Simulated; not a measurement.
In doubt: one-shot GW on d or f shells is unsure, so the values of those runs are not to be relied on.

Cu2SO4 (layers cut from the bulk crystal), computed twice by G0W0.

The cell holds 14 atoms: 8 O, 4 Cu and 2 S. Cell: a = 5.813 Å, b = 4.424 Å, c = 34.200 Å, α = 90.0°, β = 90.0°, γ = 111.3°. It derives from Cu2SO4. Regions: layer 1, 7 atoms (4 O, 2 Cu and 1 S); layer 2, 7 atoms (4 O, 2 Cu and 1 S). Vacuum lies along c.

```xyz
14
Lattice="5.8120 0.1135 0.0000 -1.6876 4.0890 0.0000 0.0000 0.0000 34.2000" Properties=species:S:1:pos:R:3
O     3.2582    2.3404   14.3507
O    -0.3081    1.3520   14.3507
Cu    1.4750    1.8462   14.5668
S     4.3810    1.9030   15.2343
Cu    0.6312    3.8907   16.0880
O    -0.9936    2.9100   16.1377
O     3.9436    0.7824   16.1377
O     1.9125    2.9668   18.0623
O     1.0376    0.7257   18.0623
Cu    3.5372    3.9475   18.1120
S     1.4750    1.8462   18.9657
Cu    4.3810    1.9030   19.6332
O     0.3522    2.2836   19.8493
O     2.5979    1.4088   19.8493
```

The structure was relaxed with PBE-D3(BJ). The runs that relaxed it are not among those shown. PAW set soft_2, made with PBE.

The first (start PBE, 2×4×1 mesh, 561 empty bands, screening to 45 eV; 4 threads of Arm Neoverse V1, shared host) gave, on its mesh: starting gap 1.70 eV, G0W0 gap 4.10 eV, mean of 1 + 4πα/V (set by the cell height) 1.49, 7.1 min.

Q: The second changes empty bands from 561 to 232 and screening cutoff (eV) from 45.0 to 25. What does it give?

It gave: starting gap 1.70 eV, G0W0 gap 4.52 eV, mean of 1 + 4πα/V (set by the cell height) 1.48, 2.1 min. The G0W0 gap moves by +0.42 eV, +0.00 eV from the start and +0.42 eV from the correction. Σc changes by −0.53 eV at the valence top and −0.12 eV at the conduction bottom, and Σx − Vxc between them by +0.0002 eV.

Limits: not at the basis limit; coarse mesh for a sheet; d shell near the gap, gap tends to lie low.

[Paths, hosts, dates, memory and timing lines, banners, echoed tables and standing remarks are left out of the program output.]

[Logs are printed without paths, hosts, clocks, repeated set-up lines and the standing remarks that a program may print on its own settings, such as how far it seeks lower states.]

[Runs of the session that timed out or met a known fault of the program may be left out.]

[Cells called generated may have been cut or substituted from an entry of the Crystallography Open Database or the Materials Project.]

[Hosts, paths, dates, database ids (printed as entryN), source tags and the programs' standing remarks are cut or masked in the printed files.]
